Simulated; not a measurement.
# Straining Bi2Te3 (Tellurobismuthite): density functionals against G0W0, part 4 of 4

Wanted: gap changes of Bi2Te3 (Tellurobismuthite) under several strains (per length; ions relaxed at each).

A semilocal functional, HSE06 and G0W0, plane waves, PAW. Known limits of the many-body steps: not at the basis limit; model gap, bands may invert with spin-orbit coupling; mesh may overstate the screening; no spin-orbit coupling.

So far. Step 20 (Biaxial in xy -2.0 %: G0W0): The gap on the mesh goes from 0.33 eV to 0.53 eV, a correction of +0.20 eV. The program marks an edge row as in doubt. Between the two edge states, bare exchange in place of the xc potential would open the gap by 3.02 eV, and correlation takes back 2.81 eV. Step 21 (Biaxial in xy -2.0 %: HSE06): The gap stands +0.34 eV against PBE.

### Step 22. Uniaxial along x +1.5 %: relaxing the ions

This step: DFT, PBE, plane waves, PAW; PAW set soft_1.

The cell differs from the one that the last finished run ended in (α 23.7 → 24.3°, β 23.7 → 24.3°, γ 23.7 → 24.5°; other edges change by under 0.2 %).

input.yaml reads:

```yaml
crystal:
  lattice:
    - [2.225895, 1.2661291403, 10.1656666667]
    - [-2.225895, 1.2661291403, 10.1656666667]
    - [0.0, -2.5322582807, 10.1656666667]
  atoms:
    - { symbol: Bi, position: [0.3999724715, 0.3999724715, 0.3999724715] }
    - { symbol: Bi, position: [0.6000275285, 0.6000275285, 0.6000275285] }
    - { symbol: Te, position: [0.0, 0.0, 0.0] }
    - { symbol: Te, position: [0.2097306504, 0.2097306504, 0.2097306504] }
    - { symbol: Te, position: [0.7902693496, 0.7902693496, 0.7902693496] }
kpoints:
  mp_grid: { grid: [6, 6, 6] }
hamiltonian:
  xc: pbe
  pseudopotentials: { kind: paw, paw: { folder: soft_1 } }
scf:
  occupations: { method: fermi_dirac, width: 0.02 }
relax:
  f_tol: 0.01
```

Command:

```console
$ dft run input.yaml --threads 2 --pin off --max-ram 73728MiB --backend cuda --events-out ev --progress --plain --runs-dir out --devices 1 --max-vram 13GiB
```

Numbers of over 12 decimals in the logs are rounded to 6 here.

Output:

```text
[...]
GPUs: using 1 of 1 available (devices: 1).
[...]
GPU FFT provider: cuFFT
GPU libraries: cuBLAS 13.8.2, cuFFT 12.4.0, cuSOLVER 12.3.4
Crystal: 5 atoms, lattice volume = 171.898 Å³
Basis set: ecut = 420 eV, 3389 PW (Γ), FFT grids on a1−a3, a2−a3, a3, exchange–correlation on 60×60×144 points (8 copies of the dense FFT grid, shifted against one another)
[...]
--- Relaxed structure (4 steps of the walk, 4 accepted, 0 SCFs on fresh bases) ---
  F+E_penalty+E_count = -45739.78979681 eV   max|allowed force component| = 4.170e-3 eV/Å
  atoms:
    - { symbol: Bi, position: [0.400609, 0.400609, 0.398130] }
    - { symbol: Bi, position: [0.599391, 0.599391, 0.601870] }
    - { symbol: Te, position: [1.1978088411792034e-19, 1.1978088411792e-19, -1.542391065328309e-19] }
    - { symbol: Te, position: [0.208110, 0.208110, 0.214723] }
    - { symbol: Te, position: [0.791890, 0.791890, 0.785277] }
[key lines of the parts left out:]
SCF converged after 2 iterations
Free energy (F): -45739.789797 eV
Fermi energy:    9.180244 eV
```

Wall time 10 s (1 × NVIDIA H100 80GB HBM3 (shared by 6 runs) with 2 threads of AMD EPYC 7R13 (Zen 3), shared host); peak memory 1 GiB.

The steps of the relaxation:

| step | energy less that of the first step (eV) | largest force component (eV/Å) |
| --- | --- | --- |
| 1 | 0.0000 | 0.0743 |
| 2 | -0.0015 | 0.0448 |
| 3 | -0.0018 | 0.0042 |
| 4 | -0.0018 | 0.0042 |

The run keeps the 4 symmetry operations that it works with, so distortions that break them were not tested.

The atoms that moved most (Å):

| atom | dx | dy | dz | length |
| --- | --- | --- | --- | --- |
| Te4 | 0.000 | -0.017 | 0.018 | 0.024 |
| Te5 | 0.000 | 0.017 | -0.018 | 0.024 |
| Bi2 | 0.000 | -0.006 | 0.006 | 0.009 |
| Bi1 | 0.000 | 0.006 | -0.006 | 0.009 |

### Step 23. Uniaxial along x +1.5 %: PBE

input.yaml reads:

```yaml
crystal:
  lattice:
    - [2.225895, 1.2661291403, 10.1656666667]
    - [-2.225895, 1.2661291403, 10.1656666667]
    - [0.0, -2.5322582807, 10.1656666667]
  atoms:
    - { symbol: Bi, position: [0.4006093752, 0.4006093752, 0.3981300702] }
    - { symbol: Bi, position: [0.5993906248, 0.5993906248, 0.6018699298] }
    - { symbol: Te, position: [0.0, 0.0, 0.0] }
    - { symbol: Te, position: [0.2081101314, 0.2081101314, 0.2147227792] }
    - { symbol: Te, position: [0.7918898686, 0.7918898686, 0.7852772208] }
kpoints:
  mp_grid: { grid: [6, 6, 6] }
  band_path:
    path:
      - [0.0, 0.0, 0.0]
      - [0.5, 0.5, 0.5]
      - [0.82299161, 0.17700839, 0.5]
      - [0.5, -0.17700839, 0.17700839]
      - [0.5, 0.0, 0.0]
      - [0.3385042, -0.3385042, 0.0]
      - [0.6614958, 0.0, 0.3385042]
      - [0.5, 0.0, 0.5]
    npoints: 1
hamiltonian:
  xc: pbe
  pseudopotentials: { kind: paw, paw: { folder: soft_1 } }
scf:
  occupations: { method: fermi_dirac, width: 0.02 }
  n_extra_bands: 5
output:
  eigenvalues: true
  forces: true
  stress: true
```

Output:

```text
[...]
GPUs: using 1 of 1 available (devices: 1).
[...]
GPU FFT provider: cuFFT
GPU libraries: cuBLAS 13.8.2, cuFFT 12.4.0, cuSOLVER 12.3.4
Crystal: 5 atoms, lattice volume = 171.898 Å³
Basis set: ecut = 420 eV, 3389 PW (Γ), FFT grids on a1−a3, a2−a3, a3, exchange–correlation on 60×60×144 points (8 copies of the dense FFT grid, shifted against one another)
[...]
k-point 0: bands = [... 35 lower, 7.4077, 8.1592, 8.2314, 9.0480, 9.3125, 9.7218, 9.7736, 10.9697, ... 1 higher]
  k-point 1: bands = [... 35 lower, 7.6219, 7.9816, 8.1162, 8.5516, 10.2357, 10.3943, 10.5424, 11.0240, ... 1 higher]
  k-point 2: bands = [... 35 lower, 6.5489, 7.7592, 8.1083, 8.4341, 9.8663, 10.3437, 10.9354, 11.7459, ... 1 higher]
  k-point 67: bands = [... 35 lower, 7.6919, 7.9092, 7.9563, 8.6497, 9.8232, 10.1703, 10.2417, 10.6756, ... 1 higher]
[key lines of the parts left out:]
SCF converged after 9 iterations
Free energy (F): -45739.789797 eV
Fermi energy:    9.180239 eV
P = ⅓ Tr σ = 1.3874 GPa (13.874 kbar)
```

Elapsed: 9.7 s, on 1 × NVIDIA H100 80GB HBM3 (shared by 6 runs) with 2 threads; peak memory 0.97 GiB; 10 s of CPU time.

This step gave:

```
pressure             : 1.387 GPa
gap                  : 0.2644 eV
valence top at       : Γ
conduction bottom at : Γ
least direct gap     : 0.2644 eV
```

The gap is direct, at Γ.

### Step 24. Uniaxial along x +1.5 %: G0W0

This step: G0W0 on PBE, plane waves, PAW; PAW set soft_1.

input.yaml, the sections that differ from step 23:

```yaml
kpoints:
  mp_grid: { grid: [4, 4, 4] }
scf:
  occupations: { method: fixed }
gw:
  n_empty_bands: 637
  ecut_chi: 140
  qp_bands: [v2, c2]
  qp_kpoints: band_edges
  screening: { model: contour_deformation }
# crystal, hamiltonian: as in step 23
# output: removed
```

Output:

```text
GPUs: using 1 of 1 available (devices: 1).
[...]
GPU FFT provider: cuFFT
GPU libraries: cuBLAS 13.8.2, cuFFT 12.4.0, cuSOLVER 12.3.4
Crystal: 5 atoms, lattice volume = 171.898 Å³
Basis set: ecut = 420 eV, 3389 PW (Γ)
Bands: 47, of which v1, the nominal top of the filled ones, is band 39 counted from 1 (38 counted from 0)
Symmetry: 4 space group operations
[...]
k-points: 24 of 64
[...]
2    41     10.1502    -9.8788    -3.0904   -12.8331  0.7569    10.0141    10.0140  root
[...]
23    38      7.9591   -15.2731     1.2507   -13.6045  0.7257     7.5330     7.5412  root
    23    39      8.6495   -14.4978     0.2380   -13.9371  0.7459     8.3227     8.3268  root
    23    40      9.8226   -10.2136    -3.1034   -13.1563  0.7462     9.6625     9.6620  root
    23    41     10.1689   -10.1733    -3.2131   -13.2481  0.7421    10.0308    10.0306  root
[key lines of the parts left out:]
SCF converged after 8 iterations
Free energy (F): -45739.793107 eV
Fermi energy:    9.045120 eV
```

Run time: 4.6 min. Hardware: 1 × NVIDIA H100 80GB HBM3 (shared by 6 runs) with 2 threads; peak memory 3.7 GiB.

Numbers from this step:

```yaml
bands_summed: 676
rpa_eps_infinity_on_this_mesh_eigenvalues: 42.92, 43.23, 53.12
plane_waves_in_the_screening_matrix: 659
g0w0_gap_on_the_mesh: 0.4738 eV
k_of_the_valence_top: 0, 0, 0
k_of_the_conduction_bottom: 0, 0, 0
starting_gap_on_the_mesh: 0.2698 eV
least_direct_g0w0_gap_on_the_computed_points: 0.4738 eV
```

The gap on the mesh goes from 0.27 eV to 0.47 eV, a correction of +0.20 eV. Between the two edge states, bare exchange in place of the xc potential would open the gap by 3.10 eV, and correlation takes back 2.90 eV.

### Step 25. Uniaxial along x +1.5 %: HSE06

This step: DFT, HSE06, plane waves, PAW; PAW set soft_1.

input.yaml, as its differences from that of step 24:

```diff
@@ -13,4 +13,15 @@
   mp_grid: { grid: [4, 4, 4] }
+  band_path:
+    path:
+      - [0.0, 0.0, 0.0]
+      - [0.5, 0.5, 0.5]
+      - [0.82299161, 0.17700839, 0.5]
+      - [0.5, -0.17700839, 0.17700839]
+      - [0.5, 0.0, 0.0]
+      - [0.3385042, -0.3385042, 0.0]
+      - [0.6614958, 0.0, 0.3385042]
+      - [0.5, 0.0, 0.5]
+    npoints: 1
 hamiltonian:
-  xc: pbe
+  xc: hse06
   pseudopotentials: { kind: paw, paw: { folder: soft_1 } }
@@ -18,7 +29,4 @@
   occupations: { method: fixed }
-gw:
-  n_empty_bands: 637
-  ecut_chi: 140
-  qp_bands: [v2, c2]
-  qp_kpoints: band_edges
-  screening: { model: contour_deformation }
+  n_extra_bands: 5
+output:
+  eigenvalues: true
```

Output:

```text
[...]
GPUs: using 1 of 1 available (devices: 1).
[...]
GPU FFT provider: cuFFT
GPU libraries: cuBLAS 13.8.2, cuFFT 12.4.0, cuSOLVER 12.3.4
Crystal: 5 atoms, lattice volume = 171.898 Å³
Basis set: ecut = 420 eV, 3389 PW (Γ), FFT grids on a1−a3, a2−a3, a3
Bands: 44, of which v1, the nominal top of the filled ones, is band 39 counted from 1 (38 counted from 0)
Symmetry: 4 space group operations
[...]
k-points: 24 of 64
[...]
Fermi energy:    8.789845 eV
[...]
--- Band table (eV; the first three rows and the last of 24) ---
  k-point 0: bands = [... 35 lower, 6.9044, 7.7313, 7.8070, 8.7898, 9.4057, 9.7535, 9.8083, 11.1544, ... 1 higher]
  k-point 1: bands = [... 35 lower, 6.6271, 7.6392, 7.8540, 8.1955, 10.1484, 10.6273, 10.6382, 11.7104, ... 1 higher]
  k-point 2: bands = [... 35 lower, 5.5175, 6.2630, 7.6803, 8.1645, 9.6792, 10.2253, 12.0422, 12.1271, ... 1 higher]
  k-point 23: bands = [... 35 lower, 7.2300, 7.4695, 7.5193, 8.4134, 9.8865, 10.2345, 10.3090, 10.8154, ... 1 higher]
[key lines of the parts left out:]
Free energy (F): -45760.157826 eV
```

Elapsed: 57 s, on 1 × NVIDIA H100 80GB HBM3 (shared by 6 runs) with 2 threads; peak memory 1.7 GiB.

Numbers from this step:

| Quantity | Value |
| --- | --- |
| gap | 0.6159 eV |
| valence top at | Γ |
| conduction bottom at | Γ |
| least direct gap | 0.6159 eV |

The gap stands +0.35 eV against PBE.

### Step 26. Gaps under strain

Gaps in eV; G0W0 is the start's gap plus the shift on one mesh and one count of bands for all cells.

| strain | PBE | G0W0@PBE | HSE06 | change, PBE | change, G0W0@PBE | change, HSE06 |
| --- | --- | --- | --- | --- | --- | --- |
| unstrained | 0.29 | 0.50 | 0.64 | - | - | - |
| hydrostatic +3.0 % | 0.37 | 0.62 | 0.77 | +0.078 | +0.127 | +0.124 |
| hydrostatic +1.5 % | 0.33 | 0.55 | 0.70 | +0.036 | +0.052 | +0.059 |
| uniaxial along z +1.0 % | 0.34 | 0.55 | 0.70 | +0.042 | +0.057 | +0.051 |
| biaxial in xy -2.0 % | 0.33 | 0.53 | 0.67 | +0.034 | +0.036 | +0.023 |
| uniaxial along x +1.5 % | 0.26 | 0.47 | 0.62 | −0.029 | −0.024 | −0.029 |

### Step 27. Summary of results

- unstrained: PBE 0.29, G0W0@PBE 0.50, HSE06 0.64 eV
- hydrostatic +3.0 %: PBE 0.37, G0W0@PBE 0.62, HSE06 0.77 eV
- hydrostatic +1.5 %: PBE 0.33, G0W0@PBE 0.55, HSE06 0.70 eV
- uniaxial along z +1.0 %: PBE 0.34, G0W0@PBE 0.55, HSE06 0.70 eV
- biaxial in xy -2.0 %: PBE 0.33, G0W0@PBE 0.53, HSE06 0.67 eV
- uniaxial along x +1.5 %: PBE 0.26, G0W0@PBE 0.47, HSE06 0.62 eV

**Reading.** Hydrostatic +3.0 %: the G0W0@PBE gap changes by +0.13 eV. Hydrostatic +1.5 %: the G0W0@PBE gap changes by +0.05 eV. Uniaxial along z +1.0 %: the G0W0@PBE gap changes by +0.06 eV. Biaxial in xy -2.0 %: the G0W0@PBE gap changes by +0.04 eV. The slope for hydrostatic strain is +0.042 eV for each per cent, between unstrained and hydrostatic +3.0 %. The slope for uniaxial z strain is +0.057 eV for each per cent, between unstrained and uniaxial along z +1.0 %. PBE misses the unstrained G0W0@PBE gap by −0.20 eV but its changes by 0.049 eV at most. HSE06 misses the unstrained G0W0@PBE gap by +0.15 eV but its changes by 0.014 eV at most. Levels are read on the mesh, at the zone's corners and at the band edges found on the unstrained path, so a valley that moves off them is missed. The count of screening plane waves jumps between cells, which leaves noise of a few hundredths of an eV in G0W0. Where an edge is built on 6p states of lead, bismuth or thallium, scalar-relativistic gaps usually stand too wide, by a few tenths to over one eV. With atoms this heavy and so narrow a gap, spin-orbit coupling can invert the bands. These scalar-relativistic gaps are then model values, not to be set against experiment, and a spin-orbit change taken from DFT can't simply be added. The RPA ε∞ on this mesh reaches over 25; with a narrow direct gap a coarse mesh can overstate it, and the correction is then too small. The program marks a band-edge row as in doubt, so the gap is less sure than its digits.

[Paths, hosts, dates, memory and timing lines, banners, echoed tables and standing remarks are left out of the program output.]

[Logs are printed without paths, hosts, clocks, repeated set-up lines and the standing remarks that a program may print on its own settings, such as how far it seeks lower states.]

[Runs of the session that timed out or met a known fault of the program may be left out.]

[Cells called generated may have been cut or substituted from an entry of the Crystallography Open Database or the Materials Project.]

[Hosts, paths, dates, database ids (printed as entryN), source tags and the programs' standing remarks are cut or masked in the printed files.]
